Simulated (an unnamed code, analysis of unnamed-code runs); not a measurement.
**Moving an added electron between Nb sites in NbInO4 (P2/c)**

Question: does an added electron stay on the Nb atom where it is started in NbInO4 (P2/c), and if so, how high is the barrier for a hop to another Nb site nearby? Model: a cell of 96 host atoms.

Program: the unnamed code. Level of theory: plane-wave PAW DFT, PBEsol+U; relaxation of all atoms of a supercell at fixed charge in a uniform background; PAW set soft_1. Results are calculated unless marked as measured.

Report form: the programs' logs are mostly left out.

In doubt: warnings of the run leave room for a lower electronic state (unnamed code), so energies may not be the lowest and differences between runs may mislead.

**1. Starting point**

The cell holds 96 atoms: 16 Nb, 16 In and 64 O. Its edges and angles: a = 9.699 Å, b = 11.593 Å, c = 10.287 Å, α = 90.0°, β = 91.0°, γ = 90.0°. It derives from NbInO4 (space group P2/c). Nearest the centre at fractional (0.500, 0.250, 0.500): O18 at 1.53 Å, O56 at 1.53 Å, Nb62 at 2.27 Å, Nb49 at 2.27 Å, O7 at 2.49 Å, O65 at 2.49 Å, O22 at 2.55 Å, O60 at 2.55 Å.

Hubbard terms: Nb d 5.0 eV. They were chosen, not fitted, to curb self-interaction in the shells named, the trial site's among them. The two sites are Nb49 and Nb62. The cell's shortest repeat is 9.7 Å.

**2. The cell without the carrier**

The neutral cell is relaxed first, from small random displacements, so that bond lengths and moments with the carrier can be set beside those of a relaxed cell without it.

Contents of neutral.relax/input.yaml:

```yaml
crystal:
  lattice:
    - [9.69921358, 0.0, -0.01166243]
    - [0.0, 11.59256878, 0.0]
    - [-0.16717618, 0.0, 10.28522147]
  atoms:
    - { symbol: Nb, position: [0.0, 0.411655, 0.375] }
    - { symbol: Nb, position: [0.0, 0.088345, 0.125] }
    - { symbol: In, position: [0.25, 0.159682, 0.375] }
    - { symbol: In, position: [0.25, 0.340318, 0.125] }
    - { symbol: O, position: [0.129775, 0.190369, 0.200416] }
    - { symbol: O, position: [0.370225, 0.190369, 0.049584] }
    - { symbol: O, position: [0.370225, 0.309631, 0.299584] }
    - { symbol: O, position: [0.129775, 0.309631, 0.450416] }
[... 2 atom lines left out ...]
    - { symbol: O, position: [0.392805, 0.050969, 0.28118] }
    - { symbol: O, position: [0.107195, 0.050969, 0.46882] }
[... 2 atom lines left out ...]
    - { symbol: In, position: [0.25, 0.159682, 0.875] }
    - { symbol: In, position: [0.25, 0.340318, 0.625] }
    - { symbol: O, position: [0.129775, 0.190369, 0.700416] }
    - { symbol: O, position: [0.370225, 0.190369, 0.549584] }
    - { symbol: O, position: [0.370225, 0.309631, 0.799584] }
[... 1 atom line left out ...]
    - { symbol: O, position: [0.107195, 0.449031, 0.71882] }
    - { symbol: O, position: [0.392805, 0.449031, 0.53118] }
    - { symbol: O, position: [0.392805, 0.050969, 0.78118] }
[... 11 atom lines left out ...]
    - { symbol: O, position: [0.392805, 0.550969, 0.28118] }
[... 10 atom lines left out ...]
    - { symbol: O, position: [0.392805, 0.949031, 0.53118] }
    - { symbol: O, position: [0.392805, 0.550969, 0.78118] }
[... 1 atom line left out ...]
    - { symbol: Nb, position: [0.5, 0.411655, 0.375] }
    - { symbol: Nb, position: [0.5, 0.088345, 0.125] }
    - { symbol: In, position: [0.75, 0.159682, 0.375] }
    - { symbol: In, position: [0.75, 0.340318, 0.125] }
    - { symbol: O, position: [0.629775, 0.190369, 0.200416] }
[... 1 atom line left out ...]
    - { symbol: O, position: [0.870225, 0.309631, 0.299584] }
    - { symbol: O, position: [0.629775, 0.309631, 0.450416] }
    - { symbol: O, position: [0.607195, 0.449031, 0.21882] }
[... 1 atom line left out ...]
    - { symbol: O, position: [0.892805, 0.050969, 0.28118] }
    - { symbol: O, position: [0.607195, 0.050969, 0.46882] }
    - { symbol: Nb, position: [0.5, 0.411655, 0.875] }
    - { symbol: Nb, position: [0.5, 0.088345, 0.625] }
    - { symbol: In, position: [0.75, 0.159682, 0.875] }
    - { symbol: In, position: [0.75, 0.340318, 0.625] }
    - { symbol: O, position: [0.629775, 0.190369, 0.700416] }
    - { symbol: O, position: [0.870225, 0.190369, 0.549584] }
    - { symbol: O, position: [0.870225, 0.309631, 0.799584] }
    - { symbol: O, position: [0.629775, 0.309631, 0.950416] }
    - { symbol: O, position: [0.607195, 0.449031, 0.71882] }
    - { symbol: O, position: [0.892805, 0.449031, 0.53118] }
[... 2 atom lines left out ...]
    - { symbol: Nb, position: [0.5, 0.911655, 0.375] }
[... 7 atom lines left out ...]
    - { symbol: O, position: [0.607195, 0.949031, 0.21882] }
[... 2 atom lines left out ...]
    - { symbol: O, position: [0.607195, 0.550969, 0.46882] }
[... 1 atom line left out ...]
    - { symbol: Nb, position: [0.5, 0.588345, 0.625] }
[... 6 atom lines left out ...]
    - { symbol: O, position: [0.607195, 0.949031, 0.71882] }
    - { symbol: O, position: [0.892805, 0.949031, 0.53118] }
[... 1 atom line left out ...]
    - { symbol: O, position: [0.607195, 0.550969, 0.96882] }
basis:
  ecutwfc: 420
  xc_grid: 2
hamiltonian:
  xc: pbesol
  hubbard:
    sites: [{ species: Nb, l: d, u_eff: 5.0 }]
    projectors: ortho-atomic
  pseudopotentials: { kind: paw, paw: { folder: soft_1 }, xc_functional: pbe }
kpoints:
  mp_grid: { grid: [1, 1, 1] }
scf:
  occupations: { method: fermi_dirac, width: 0.01 }
  max_iter: 120
  lower_state_search: "off"
output:
  forces: true
relax:
  f_tol: 0.02
  max_steps: 70
  random_displacement: { amplitude: 0.04, seed: 9867 }
checkpoint:
  write: "../neutral.relax.run"
  compress: false
  write_wavefunctions: true
  write_every: 100000
```

Command:

```
dft run input.yaml --threads 32 --pin off --max-ram 84787MiB --backend cuda --events-out ev --progress --plain --runs-dir out --max-vram 78GiB
```

It took 3.9 s on 1 × NVIDIA GB200 with 32 threads of Arm Neoverse V2, shared host; peak memory 1.5 GiB.

The largest displacement from an ideal site is 0.014 Å.

**3. The electron on the first site**

The nearest neighbour or neighbours of the site start displaced and the site's starting moment is changed by the carrier's spin, since a carrier doesn't trap itself in the undistorted lattice.

Contents of A.relax/input.yaml:

```yaml
crystal:
  lattice:
    - [9.69921358, 0.0, -0.01166243]
    - [0.0, 11.59256878, 0.0]
    - [-0.16717618, 0.0, 10.28522147]
  atoms:
    - { symbol: Nb, position: [-2.0e-05, 0.411262, 0.375062] }
    - { symbol: Nb, position: [-8.2e-05, 0.088846, 0.12502] }
    - { symbol: In, position: [0.25005, 0.159913, 0.374943] }
    - { symbol: In, position: [0.249958, 0.340208, 0.124978] }
    - { symbol: O, position: [0.130203, 0.191166, 0.201199] }
    - { symbol: O, position: [0.369862, 0.19119, 0.048818] }
    - { symbol: O, position: [0.355933, 0.298144, 0.290655] }
    - { symbol: O, position: [0.130188, 0.308849, 0.451206] }
[... 2 atom lines left out ...]
    - { symbol: O, position: [0.392871, 0.050454, 0.281369] }
    - { symbol: O, position: [0.107239, 0.050486, 0.468622] }
[... 2 atom lines left out ...]
    - { symbol: In, position: [0.250041, 0.159939, 0.875036] }
    - { symbol: In, position: [0.250059, 0.340109, 0.624962] }
    - { symbol: O, position: [0.130236, 0.191151, 0.701266] }
    - { symbol: O, position: [0.369893, 0.191185, 0.548717] }
    - { symbol: O, position: [0.36988, 0.3089, 0.79875] }
[... 1 atom line left out ...]
    - { symbol: O, position: [0.107237, 0.449598, 0.718601] }
    - { symbol: O, position: [0.381947, 0.453536, 0.547107] }
    - { symbol: O, position: [0.392823, 0.050462, 0.781397] }
[... 11 atom lines left out ...]
    - { symbol: O, position: [0.382808, 0.563474, 0.272693] }
    - { symbol: O, position: [0.107275, 0.550448, 0.468673] }
[... 9 atom lines left out ...]
    - { symbol: O, position: [0.392776, 0.949671, 0.531321] }
    - { symbol: O, position: [0.392865, 0.550484, 0.781431] }
[... 1 atom line left out ...]
    - { symbol: Nb, position: [0.499945, 0.411248, 0.375048], spin: 1.0 }
    - { symbol: Nb, position: [0.500068, 0.08883, 0.125009] }
    - { symbol: In, position: [0.750026, 0.159912, 0.37496] }
    - { symbol: In, position: [0.750003, 0.340274, 0.125001] }
    - { symbol: O, position: [0.630232, 0.19121, 0.201184] }
[... 1 atom line left out ...]
    - { symbol: O, position: [0.869824, 0.308923, 0.298788] }
    - { symbol: O, position: [0.644055, 0.298106, 0.459247] }
    - { symbol: O, position: [0.618123, 0.453533, 0.202961] }
[... 1 atom line left out ...]
    - { symbol: O, position: [0.892779, 0.050429, 0.281341] }
    - { symbol: O, position: [0.607308, 0.050397, 0.468635] }
    - { symbol: Nb, position: [0.499987, 0.411248, 0.875035] }
    - { symbol: Nb, position: [0.500032, 0.088838, 0.625041] }
    - { symbol: In, position: [0.749997, 0.15994, 0.875008] }
    - { symbol: In, position: [0.749966, 0.340152, 0.624959] }
    - { symbol: O, position: [0.630216, 0.191175, 0.701213] }
    - { symbol: O, position: [0.869782, 0.191182, 0.548768] }
    - { symbol: O, position: [0.869803, 0.308877, 0.798743] }
    - { symbol: O, position: [0.630198, 0.308895, 0.951238] }
    - { symbol: O, position: [0.607211, 0.449602, 0.718632] }
    - { symbol: O, position: [0.892758, 0.449651, 0.531358] }
[... 2 atom lines left out ...]
    - { symbol: Nb, position: [0.50015, 0.911213, 0.375072] }
[... 7 atom lines left out ...]
    - { symbol: O, position: [0.607239, 0.949593, 0.21859] }
[... 2 atom lines left out ...]
    - { symbol: O, position: [0.617273, 0.563503, 0.47737] }
[... 1 atom line left out ...]
    - { symbol: Nb, position: [0.500095, 0.588903, 0.625105] }
[... 6 atom lines left out ...]
    - { symbol: O, position: [0.607216, 0.949615, 0.718644] }
[... 2 atom lines left out ...]
    - { symbol: O, position: [0.607328, 0.550432, 0.968713] }
total_charge: -1
basis:
  ecutwfc: 420
  xc_grid: 2
hamiltonian:
  xc: pbesol
  hubbard:
    sites: [{ species: Nb, l: d, u_eff: 5.0 }]
    projectors: ortho-atomic
  pseudopotentials: { kind: paw, paw: { folder: soft_1 }, xc_functional: pbe }
kpoints:
  mp_grid: { grid: [1, 1, 1] }
magnetization:
  spin_polarized: true
  initial_magnetization: 1
  spin_locking: { lock_magnetization: hard }
scf:
  occupations: { method: fermi_dirac, width: 0.01 }
  max_iter: 120
  lower_state_search: "off"
output:
  forces: true
relax:
  f_tol: 0.015
  max_steps: 70
  escape_saddle: false
checkpoint:
  write: "../A.relax.run"
  compress: false
  write_wavefunctions: true
  write_every: 100000
```

The job ended after 7.8 s (1 × NVIDIA GB200 with 32 threads; peak memory 1.8 GiB).

Step by step:

| step | energy less that of the first step (eV) | largest force component (eV/Å) |
| --- | --- | --- |
| 1 | 0.0000 | 2.5394 |
| 2 | -1.2375 | 0.5648 |
| 3 | -1.3474 | 0.1105 |
| 4 | -1.3535 | 0.0633 |
| 5 | -1.3555 | 0.0209 |
| 6 | -1.3558 | 0.0114 |

The atoms that moved most (Å):

```
atom      dx      dy      dz  length
 O84  -0.063  -0.141  -0.044   0.160
 O35   0.063  -0.140   0.045   0.160
 O22   0.058   0.002  -0.142   0.153
 O57  -0.058   0.002   0.141   0.153
  O7   0.070   0.056   0.078   0.119
 O56  -0.069   0.056  -0.077   0.117
 O55   0.024   0.004  -0.021   0.032
  O8  -0.024   0.005   0.021   0.032
```

The moves above count from the input, in which the site's nearest neighbours were already displaced; the distances below compare with the cell without the carrier.

Distances from Nb49 without and with the electron:

```
atom  without (Å)  with (Å)
 O56         1.89      1.99
  O7         1.89      1.99
 O22         1.98      2.03
 O57         1.98      2.03
 O35         2.14      2.18
 O84         2.14      2.18
```

The largest changes of the moments are 0.47 μB on Nb49, -0.01 μB on O7 and -0.01 μB on O56. The largest part sits on the chosen site.

**4. The electron on the second site**

The same start is made on the second site, to get the end of the hop.

Contents of B.relax/input.yaml:

```yaml
crystal:
  lattice:
    - [9.69921358, 0.0, -0.01166243]
    - [0.0, 11.59256878, 0.0]
    - [-0.16717618, 0.0, 10.28522147]
  atoms:
    - { symbol: Nb, position: [-2.0e-05, 0.411262, 0.375062] }
    - { symbol: Nb, position: [-8.2e-05, 0.088846, 0.12502] }
[... 4 atom lines left out ...]
    - { symbol: O, position: [0.369784, 0.308926, 0.29874] }
[... 10 atom lines left out ...]
    - { symbol: O, position: [0.356041, 0.201967, 0.540632] }
[... 3 atom lines left out ...]
    - { symbol: O, position: [0.39281, 0.449654, 0.531368] }
[... 26 atom lines left out ...]
    - { symbol: Nb, position: [0.499945, 0.411248, 0.375048] }
[... 6 atom lines left out ...]
    - { symbol: O, position: [0.630203, 0.308889, 0.451161] }
[... 5 atom lines left out ...]
    - { symbol: Nb, position: [0.500032, 0.088838, 0.625041], spin: 1.0 }
[... 33 atom lines left out ...]
    - { symbol: O, position: [0.607328, 0.550432, 0.968713] }
total_charge: -1
basis:
  ecutwfc: 420
  xc_grid: 2
hamiltonian:
  xc: pbesol
  hubbard:
    sites: [{ species: Nb, l: d, u_eff: 5.0 }]
    projectors: ortho-atomic
  pseudopotentials: { kind: paw, paw: { folder: soft_1 }, xc_functional: pbe }
kpoints:
  mp_grid: { grid: [1, 1, 1] }
magnetization:
  spin_polarized: true
  initial_magnetization: 1
  spin_locking: { lock_magnetization: hard }
scf:
  occupations: { method: fermi_dirac, width: 0.01 }
  max_iter: 120
  lower_state_search: "off"
output:
  forces: true
relax:
  f_tol: 0.015
  max_steps: 70
  escape_saddle: false
checkpoint:
  write: "../B.relax.run"
  compress: false
  write_wavefunctions: true
  write_every: 100000
```

The job ended after 8 s (1 × NVIDIA GB200 with 32 threads; peak memory 1.8 GiB).

Distances from Nb62 without and with the electron:

| atom | without (Å) | with (Å) |
| --- | --- | --- |
| O65 | 1.89 | 1.99 |
| O18 | 1.89 | 1.99 |
| O23 | 1.98 | 2.03 |
| O60 | 1.98 | 2.03 |
| O93 | 2.14 | 2.18 |
| O46 | 2.14 | 2.18 |

The largest changes of the moments are 0.47 μB on Nb62, -0.01 μB on O18 and -0.01 μB on O65. The largest part sits on the chosen site.

**5. Points on the line between the two structures**

All atoms move on the straight line between the two relaxed structures, 1.53 amu^1/2 Å long in mass-weighted terms. Each point starts from the state of the point before, once from either end, so that both localised states can be followed; the midpoint is also started with the carrier shared.

Contents of A.x0500/input.yaml:

```yaml
crystal:
  lattice:
    - [9.69921358, 0.0, -0.01166243]
    - [0.0, 11.59256878, 0.0]
    - [-0.16717618, 0.0, 10.28522147]
  atoms:
    - { symbol: Nb, position: [-0.000531, 0.41153, 0.375075] }
    - { symbol: Nb, position: [-0.000533, 0.088998, 0.125081] }
[... 4 atom lines left out ...]
    - { symbol: O, position: [0.366288, 0.306667, 0.298007] }
[... 10 atom lines left out ...]
    - { symbol: O, position: [0.366555, 0.194281, 0.549502] }
[... 30 atom lines left out ...]
    - { symbol: Nb, position: [0.499823, 0.411606, 0.375261], spin: 1.0 }
[... 6 atom lines left out ...]
    - { symbol: O, position: [0.633552, 0.306079, 0.450515] }
[... 5 atom lines left out ...]
    - { symbol: Nb, position: [0.500242, 0.088738, 0.624829] }
[... 2 atom lines left out ...]
    - { symbol: O, position: [0.633823, 0.193666, 0.702007] }
[... 30 atom lines left out ...]
    - { symbol: O, position: [0.607377, 0.55088, 0.968297] }
total_charge: -1
basis:
  ecutwfc: 420
  xc_grid: 2
hamiltonian:
  xc: pbesol
  hubbard:
    sites: [{ species: Nb, l: d, u_eff: 5.0 }]
    projectors: ortho-atomic
  pseudopotentials: { kind: paw, paw: { folder: soft_1 }, xc_functional: pbe }
kpoints:
  mp_grid: { grid: [1, 1, 1] }
magnetization:
  spin_polarized: true
  initial_magnetization: 1
  spin_locking: { lock_magnetization: hard }
scf:
  occupations: { method: fermi_dirac, width: 0.01 }
  max_iter: 120
  lower_state_search: "off"
output:
  forces: true
  eigenvalues: true
  eigenstates: { localisation: true }
  write_density: true
  write_potential: true
  volumetric_format: npy
checkpoint:
  read: "../A.x0375.run"
  write: "../A.x0500.run"
  compress: false
  write_wavefunctions: true
  write_every: 100000
```

Wall time 3.9 s (1 × NVIDIA GB200 with 32 threads); peak memory 1.6 GiB; 16 s of CPU time.

From eigenstates.tsv, first k-point; energies on the run's zero. The participation number counts the atoms that a state is spread over, of 96; bands count from 0.

```csv
spin,band,energy (eV),occupation,participation,largest share on,share
down,394,8.781,1.00,36.6,O24,0.05
down,395,8.796,1.00,18.1,O96,0.15
down,396,8.921,1.00,16.7,O7,0.16
down,397,8.952,1.00,16.5,O35,0.16
down,398,8.965,1.00,9.8,O56,0.21
down,399,9.057,1.00,10.7,O57,0.22
down,400,12.530,0.00,24.1,Nb62,0.17
down,401,12.544,0.00,41.5,Nb62,0.07
down,402,12.595,0.00,32.4,Nb85,0.08
down,403,12.642,0.00,21.0,Nb62,0.19
down,404,12.810,0.00,21.6,Nb62,0.17
up,395,8.795,1.00,18.2,O96,0.15
up,396,8.922,1.00,18.6,O7,0.15
up,397,8.950,1.00,17.0,O35,0.16
up,398,8.960,1.00,10.6,O56,0.21
up,399,9.059,1.00,11.4,O57,0.19
up,400,11.674,1.00,4.4,Nb49,0.46
up,401,12.505,0.00,16.9,Nb62,0.22
up,402,12.534,0.00,40.9,Nb62,0.08
up,403,12.599,0.00,28.6,Nb85,0.09
up,404,12.631,0.00,12.9,Nb62,0.26
up,405,12.788,0.00,23.7,Nb62,0.15
```

Under PBEsol+U (5 eV) at the zone centre alone, the highest filled state is spin up, spread over 4 of 96 atoms, and the lowest empty one, 0.83 eV above it, is spin up, spread over 17 of 96 atoms.

The largest moments in the atoms' spheres: Nb49 0.42, Nb62 0.01, O7 -0.01, O56 -0.01, Nb50 0.01, Nb74 0.01 μB.

Free energies from the first end:

```
started from  fraction  energy (eV)  moment change on Nb49 (μB)  on Nb62 (μB)
  first site         0        0.000                        0.47          0.00
  first site     0.125        0.018                        0.46          0.00
  first site      0.25        0.070                        0.45          0.01
  first site     0.375        0.155                        0.43          0.01
  first site       0.5        0.273                        0.42          0.01
  first site     0.625        0.418                        0.39          0.04
 second site     0.875        0.018                        0.00          0.46
 second site      0.75        0.070                        0.01          0.45
 second site     0.625        0.155                        0.01          0.43
 second site       0.5        0.273                        0.01          0.42
 second site     0.375        0.418                        0.04          0.39
      shared       0.5        0.374                        0.24          0.24
 second site         1        0.000                        0.00          0.47
```

**6. Results**

```
barrier forward                               : 0.27 eV
barrier backward                              : 0.27 eV
distance of the two sites without the carrier : 4.54 Å
carrier at the midpoint                       : on one site
```

On this line the electron must cross 0.27 eV to hop 4.54 Å; both ends have the same energy within 0.005 eV. At the midpoint the lowest state found keeps the carrier on one site, so the two localised curves cross in a cusp. This suggests weak coupling and a hop slower than the barrier alone implies, though U itself penalises the shared state. With an assumed attempt frequency of 1e13 per second the rate at 300 K would be 3e+08 per second for this barrier, if every crossing succeeded. A straight line need not be the lowest path, so the true barrier at this U can be lower, or higher if the ends can still break their symmetry. A shorter hop, 3.29 Å to Nb74, was not computed. No run compares the localised electron with one spread in the band, so its binding is unknown and the barrier may exceed it. The program's search for lower electronic states was switched off in all runs, so that each state is followed; none is shown to be the lowest at its structure. No image-charge correction is applied; it nearly cancels along the line while the charge stays localised. Keep in mind: sampling at the zone centre alone can move energies of charged and open-shell states by tenths of an eV or more in cells of this size; gap and trapping depend on the U chosen (Nb d 5.0 eV); spin–orbit coupling, which can matter with heavy atoms, is left out.

[Logs are printed without paths, hosts, clocks, repeated set-up lines and the standing remarks that a program may print on its own settings, such as how far it seeks lower states.]

[Hosts, paths, dates, database ids (printed as entryN), source tags and the programs' standing remarks are cut or masked in the printed files.]
